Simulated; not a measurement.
## I_F (+1) in a 54-atom cell of LiF (Fm-3m)

Aim: the structure, spin and electronic states of I_F in LiF (Fm-3m) with charge +1. The model is a cell of 54 host atoms with 1 F taken out and 1 I put in.

Main program and level: unnamed code; plane-wave PAW DFT, PBEsol and HSE06; relaxation and single points of a defect supercell at fixed charge in a uniform background.

Report form: the programs' logs are mostly left out.

**1. Starting point**

The cell holds 54 atoms: 27 Li, 26 F and 1 I. Its edges and angles: a = 8.499 Å, b = 8.499 Å, c = 8.499 Å, α = 60.0°, β = 60.0°, γ = 60.0°. It derives from LiF (space group Fm-3m). Nearest the centre at fractional (0.500, 0.500, 0.500): I28 at 0.00 Å, Li29 at 2.00 Å, Li35 at 2.00 Å, Li51 at 2.00 Å, Li47 at 2.00 Å, Li45 at 2.00 Å, Li33 at 2.00 Å, F12 at 2.83 Å. The cell carries charge +1.

Coordinates:

```xyz
54
Lattice="0.0000 6.0099 6.0099 6.0099 0.0000 6.0099 6.0099 6.0099 0.0000" Properties=species:S:1:pos:R:3 pbc="T T T"
Li    0.0000    0.0000    0.0000
F     2.0033    2.0033    2.0033
Li    2.0033    2.0033    0.0000
F     4.0066    4.0066    2.0033
Li    4.0066    4.0066    0.0000
F     6.0099    6.0099    2.0033
Li    2.0033    0.0000    2.0033
F     4.0066    2.0033    4.0066
Li    4.0066    2.0033    2.0033
F     6.0099    4.0066    4.0066
Li    6.0099    4.0066    2.0033
F     8.0132    6.0099    4.0066
Li    4.0066    0.0000    4.0066
F     6.0099    2.0033    6.0099
Li    6.0099    2.0033    4.0066
F     8.0132    4.0066    6.0099
Li    8.0132    4.0066    4.0066
F    10.0165    6.0099    6.0099
Li    0.0000    2.0033    2.0033
F     2.0033    4.0066    4.0066
Li    2.0033    4.0066    2.0033
F     4.0066    6.0099    4.0066
Li    4.0066    6.0099    2.0033
F     6.0099    8.0132    4.0066
Li    2.0033    2.0033    4.0066
F     4.0066    4.0066    6.0099
Li    4.0066    4.0066    4.0066
I     6.0099    6.0099    6.0099
Li    6.0099    6.0099    4.0066
F     8.0132    8.0132    6.0099
Li    4.0066    2.0033    6.0099
F     6.0099    4.0066    8.0132
Li    6.0099    4.0066    6.0099
F     8.0132    6.0099    8.0132
Li    8.0132    6.0099    6.0099
F    10.0165    8.0132    8.0132
Li    0.0000    4.0066    4.0066
F     2.0033    6.0099    6.0099
Li    2.0033    6.0099    4.0066
F     4.0066    8.0132    6.0099
Li    4.0066    8.0132    4.0066
F     6.0099   10.0165    6.0099
Li    2.0033    4.0066    6.0099
F     4.0066    6.0099    8.0132
Li    4.0066    6.0099    6.0099
F     6.0099    8.0132    8.0132
Li    6.0099    8.0132    6.0099
F     8.0132   10.0165    8.0132
Li    4.0066    4.0066    8.0132
F     6.0099    6.0099   10.0165
Li    6.0099    6.0099    8.0132
F     8.0132    8.0132   10.0165
Li    8.0132    8.0132    8.0132
F    10.0165   10.0165   10.0165
```

The host's dielectric constants go in as inputs: 2.09 for the electrons alone, 9.46 with the ions, from a response run on this crystal (DFPT, PBEsol) at that run's own cell.

The cell's shortest repeat is 8.5 Å.

The total moment is held at 1 μB.

**2. Relaxation, PBEsol**

Random displacements of about 0.05 Å break the site symmetry at the start, so that the relaxation can reach a distorted minimum if there is one. Forces are taken at one point at (¼, ¼, ¼). The cell holds 1 electron fewer than the neutral one, with a uniform background that keeps it neutral on the whole. The electron count is odd, so at least one spin is unpaired; this run locks the moment at 1 μB.

Input file qp1_M1.relax/input.yaml:

```yaml
crystal:
  lattice:
    - [0.0, 2.00329385, 2.00329385]
    - [2.00329385, 0.0, 2.00329385]
    - [2.00329385, 2.00329385, 0.0]
  atoms:
    - { symbol: Li, position: [0.0, 0.0, 0.0] }
    - { symbol: F, position: [0.5, 0.5, 0.5] }
  supercell: [3, 3, 3]
  defects: [{ substitution: { at: 27, symbol: I } }]
total_charge: 1
basis:
  ecutwfc: 420
  xc_grid: 2
hamiltonian:
  xc: pbesol
  pseudopotentials: { kind: paw, paw: { folder: soft_1 }, xc_functional: pbe }
kpoints:
  mp_grid: { grid: [1, 1, 1], shift: [0.25, 0.25, 0.25] }
magnetization:
  spin_polarized: true
  initial_magnetization: 1
  spin_locking: { lock_magnetization: hard }
scf:
  occupations: { method: fixed }
  max_iter: 60
output:
  forces: true
  charged_corrections:
    epsilon: 2.09
    static_epsilon: 9.46
    defect_position: [0.5, 0.5, 0.5]
relax:
  f_tol: 0.02
  max_steps: 60
  random_displacement: { amplitude: 0.05, seed: 5049 }
checkpoint:
  write: "../qp1_M1.relax.run"
  compress: false
  write_wavefunctions: true
  write_every: 100000
```

Run with:

```
dft run input.yaml --threads 4 --pin off --max-ram 14131MiB --backend cpu --events-out ev --progress --plain --runs-dir out
```

The job ended after 41 s (4 threads of Arm Neoverse V1, shared host; peak memory 1.1 GiB).

Residual by cycle:

cycle, log10 residual and a bar from the least value:
```
        1        1.7 ##############################
        6       -0.1 ##################
       12       -0.3 ################
       17       -1.8 ######
       22       -2.0 #####
       28       -2.2 ####
       33       -2.2 ####
       39       -2.4 ###
       44       -2.5 ##
       49       -1.9 ######
       55       -2.8 
       60       -0.8 #############
```

The run stopped without converging, so none of its numbers is a property of the system.

After 60 cycles the residual stands at 0.15, against 0.39 at cycle 31 and a least value of 0.0014. The cap of 60 cycles in the input ended the loop.

The program's message: “Error: did not converge after 60 iterations: dr2 = 1.46e-1 (threshold 1.00e-5), under the density mixer `msr1`, which `scf.mixing.algorithm: auto` chose by the deck's other keys (a typed `msr1` with ` …”

**3. Geometry**

The mend: a small smearing, so that levels that cross can share an electron.

qp1_M1.relax_smeared/input.yaml, as its differences from qp1_M1.relax/input.yaml of step 2:

```diff
@@ -24,3 +24,3 @@
 scf:
-  occupations: { method: fixed }
+  occupations: { method: fermi_dirac, width: 0.01 }
   max_iter: 60
@@ -37,3 +37,3 @@
 checkpoint:
-  write: "../qp1_M1.relax.run"
+  write: "../qp1_M1.relax_smeared.run"
   compress: false
```

Run time: 88 s. Hardware: 4 threads; peak memory 1.3 GiB; 5.7 min of CPU time.

Step by step:

```
step  energy less that of the first step (eV)  largest force component (eV/Å)
   1                                   0.0000                          6.1116
   2                                  -4.4649                          2.6955
   3                                  -5.7913                          1.2188
   4                                  -6.1222                          0.2677
   5                                  -6.0782                          0.1868
   6                                  -6.1595                          0.0678
   7                                  -6.1632                          0.0218
   8                                  -6.1637                          0.0116
```

Relaxation step 5 was tried and not accepted.

The atoms that moved most (Å, from the sites as typed, ahead of the random displacement, the mean shift of all atoms taken out):

```
atom      dx      dy      dz  length
Li29  -0.120  -0.122  -0.390   0.426
Li51   0.096   0.083   0.387   0.407
Li35   0.381  -0.051   0.116   0.401
Li47  -0.079   0.378   0.095   0.398
Li45  -0.376   0.057  -0.113   0.396
Li33   0.071  -0.374  -0.108   0.396
 F10  -0.006  -0.070  -0.076   0.103
 F22  -0.070  -0.006  -0.076   0.103
```

The largest force component ends at 0.0116 eV/Å, within the tolerance of 0.02 eV/Å. The energy fell by 6.16 eV, counted from the randomly displaced start.

Neighbours of I28 at the end:

```
atom  distance (Å)
Li47         2.380
Li35         2.382
Li33         2.385
Li45         2.387
Li29         2.395
Li51         2.398
 F12         2.832
 F44         2.844
 F24         2.845
 F32         2.854
 F30         2.872
 F26         2.879
```

**4. Geometry, HSE06**

A change of functional changes the forces, most of all where a carrier localises, so the structure is relaxed again under HSE06.

The sampling is now the zone centre alone.

Input file qp1_M1.hrelax/input.yaml:

```yaml
crystal:
  checkpoint: "../qp1_M1.relax_smeared.run"
  host: checkpoint
total_charge: 1
basis:
  ecutwfc: 420
  xc_grid: 2
hamiltonian:
  xc: hse06
  pseudopotentials: { kind: paw, paw: { folder: soft_1 } }
kpoints:
  mp_grid: { grid: [1, 1, 1] }
magnetization:
  spin_polarized: true
  initial_magnetization: 1
  spin_locking: { lock_magnetization: hard }
scf:
  occupations: { method: fermi_dirac, width: 0.01 }
  max_iter: 60
output:
  forces: true
  charged_corrections:
    epsilon: 2.09
    static_epsilon: 9.46
    defect_position: [0.5, 0.5, 0.5]
relax:
  f_tol: 0.03
  max_steps: 40
  escape_saddle: false
checkpoint:
  read: "../qp1_M1.relax_smeared.run"
  write: "../qp1_M1.hrelax.run"
  compress: false
  write_wavefunctions: true
  write_every: 100000
```

Wall time 3.3 min (4 threads); peak memory 1.3 GiB; 13 min of CPU time.

Relaxation path:

```
step  energy less that of the first step (eV)  largest force component (eV/Å)
   1                                   0.0000                          0.1082
   2                                  -0.0029                          0.0568
   3                                  -0.0058                          0.0255
```

The atoms that moved most (Å):

```
atom      dx      dy      dz  length
Li35   0.008  -0.011   0.001   0.013
Li47  -0.010   0.008   0.002   0.013
Li45  -0.009   0.009   0.000   0.013
Li33   0.009  -0.008   0.000   0.012
 Li7   0.005  -0.001   0.006   0.008
Li37   0.001  -0.004  -0.007   0.008
Li21  -0.003  -0.006   0.005   0.008
Li41   0.003   0.006  -0.005   0.008
```

The largest force component ends at 0.0255 eV/Å, within the tolerance of 0.03 eV/Å. The energy fell by 0.01 eV.

Neighbours of I28 at the end:

```
atom  distance (Å)
Li47         2.389
Li35         2.391
Li33         2.393
Li45         2.396
Li29         2.398
Li51         2.402
 F12         2.834
 F44         2.844
 F24         2.846
 F32         2.854
 F30         2.866
 F26         2.872
```

**5. Single point**

This run also reports how far each state near the gap is spread, and the spin density at the nuclei.

Input file qp1_M1.hyb/input.yaml:

```yaml
crystal:
  checkpoint: "../qp1_M1.hrelax.run"
  host: checkpoint
total_charge: 1
basis:
  ecutwfc: 420
  xc_grid: 2
hamiltonian:
  xc: hse06
  pseudopotentials: { kind: paw, paw: { folder: soft_1 } }
kpoints:
  mp_grid: { grid: [1, 1, 1] }
magnetization:
  spin_polarized: true
  initial_magnetization: 1
  spin_locking: { lock_magnetization: hard }
scf:
  occupations: { method: fermi_dirac, width: 0.01 }
  max_iter: 60
output:
  forces: true
  charged_corrections:
    epsilon: 2.09
    static_epsilon: 9.46
    defect_position: [0.5, 0.5, 0.5]
  eigenvalues: true
  eigenstates: { localisation: true }
  populations: true
  efg: {}
  write_density: true
  write_potential: true
  volumetric_format: npy
checkpoint:
  read: "../qp1_M1.hrelax.run"
  write: "../qp1_M1.hyb.run"
  compress: false
  write_wavefunctions: false
  write_every: 100000
```

Run time: 58 s. Hardware: 4 threads; peak memory 1.2 GiB.

States next to the filling edge at the first k-point, on the run's own zero (eigenstates.tsv). The participation number counts the atoms that a state is spread over, of 54; bands count from 0.

```
spin  band  energy (eV)  occupation  participation  largest share on  share
down   133        0.125        1.00           15.5                F4   0.10
down   134        0.135        1.00           24.8                F4   0.07
down   135        0.168        1.00           24.0               F36   0.07
down   136        0.176        1.00           24.1                F2   0.07
down   137        2.915        1.00            3.7               I28   0.50
down   138        2.960        1.00            3.7               I28   0.50
down   139        4.599        0.00            3.2               I28   0.54
down   140       12.091        0.00           52.6               Li7   0.02
down   141       12.861        0.00           31.5               I28   0.08
down   142       12.870        0.00           33.9               I28   0.08
down   143       12.917        0.00           38.9               I28   0.06
  up   134        0.108        1.00           23.1               F52   0.07
  up   135        0.153        1.00           20.7                F4   0.09
  up   136        0.162        1.00           19.5                F4   0.10
  up   137        2.332        1.00            3.9               I28   0.48
  up   138        2.646        1.00            3.8               I28   0.49
  up   139        2.697        1.00            3.8               I28   0.49
  up   140       12.083        0.00           52.5               Li7   0.02
  up   141       12.740        0.00           33.2               I28   0.09
  up   142       12.802        0.00           31.6               I28   0.09
  up   143       12.817        0.00           31.7               I28   0.09
  up   144       13.496        0.00           43.2              Li43   0.04
```

Under HSE06 at the zone centre alone, the highest filled state is spin down, spread over 4 of 54 atoms, and the lowest empty one, 1.64 eV above it, is spin down, spread over 3 of 54 atoms.

Valence electrons by atom (Löwdin), nearest atoms first, with the excess over far atoms of the same element, which can also hold differences between inequivalent host sites (the log counts sites from 0):

```
atom  distance from the centre (Å)  electrons  excess
 I28                          0.01     16.814       -
Li47                          2.39      2.230   0.024
Li35                          2.39      2.229   0.023
Li33                          2.39      2.229   0.024
Li45                          2.40      2.229   0.023
Li51                          2.40      2.228   0.022
Li29                          2.40      2.228   0.022
 F12                          2.84      7.715  -0.026
```

The largest moments in the atoms' spheres: I28 0.35, F12 0.05, F44 0.05, F24 0.05, F32 0.04, F30 0.04 μB.

Isotropic hyperfine couplings from the contact spin densities (Fermi contact term with core polarisation, no dipolar part), the largest:

```
atom  isotope  distance from the centre (Å)  contact spin density (e/Å³)  A (MHz)
 F12      19F                          2.84                        0.252    157.3
 F44      19F                          2.84                        0.243    151.7
 F24      19F                          2.85                        0.221    137.8
 F32      19F                          2.85                        0.215    133.9
 F30      19F                          2.86                        0.172    107.2
 F26      19F                          2.87                        0.169    105.7
 I28     127I                          0.01                       -0.666    -88.8
 F16      19F                          2.93                      -0.0176    -11.0
 F40      19F                          2.93                      -0.0174    -10.9
 F22      19F                          2.94                      -0.0173    -10.8
```

Spin density in the ac plane at fractional y = 0.500, through the centre, with atoms of F and I within 0.45 Å of it.

Ten even steps from '_' (-0.02 e/Å³) to '@' (0.21 e/Å³), each cell a mean:
```
__......____________....________________________
__........__________........____________________
__..--==..__________..::--....__________________
__..::====::..______..--++....__________________
______..####..______..--**::____________________
______..::--..__........::....__________________
__________..__....::::....______________________
____________....--==++--::..____________________
____________..::==##%%##==::..__________________
____________....--**%%%%++--..__________________
______________....::++@@++..____________________
______________________--==______________________
______..______________::##++......______________
__________________....--##@@++--....____________
__________________....--**%%%%**::....__________
____________________..::--****++::..____________
______________________....::--::....____________
____________________..............__......______
____________________..----..__..____::##::______
____________________..--**::________::##==....__
____________________..--==....______....==++....
____________________....::..____________..::....
______________________........__________........
________________________________________________
```
Columns run along a (8.5 Å), rows up along c (8.5 Å). Atoms in or near the plane, at fractional coordinates: F at (0.17, 0.16), F at (0.15, 0.50), F at (0.17, 0.83), F at (0.50, 0.16), I at (0.50, 0.50), F at (0.50, 0.84), F at (0.83, 0.17), F at (0.84, 0.50), F at (0.83, 0.84).

(Part 1 of 2 ends here.)

[Logs are printed without paths, hosts, clocks, repeated set-up lines and the standing remarks that a program may print on its own settings, such as how far it seeks lower states.]

[Hosts, paths, dates, database ids (printed as entryN), source tags and the programs' standing remarks are cut or masked in the printed files.]

[A defect's name tells the site on which it was built; relaxed atoms can leave that site.]

[For some hosts the program warned that the k-mesh of the response run may be too coarse for force constants and the static dielectric constant; such warnings are not shown here.]
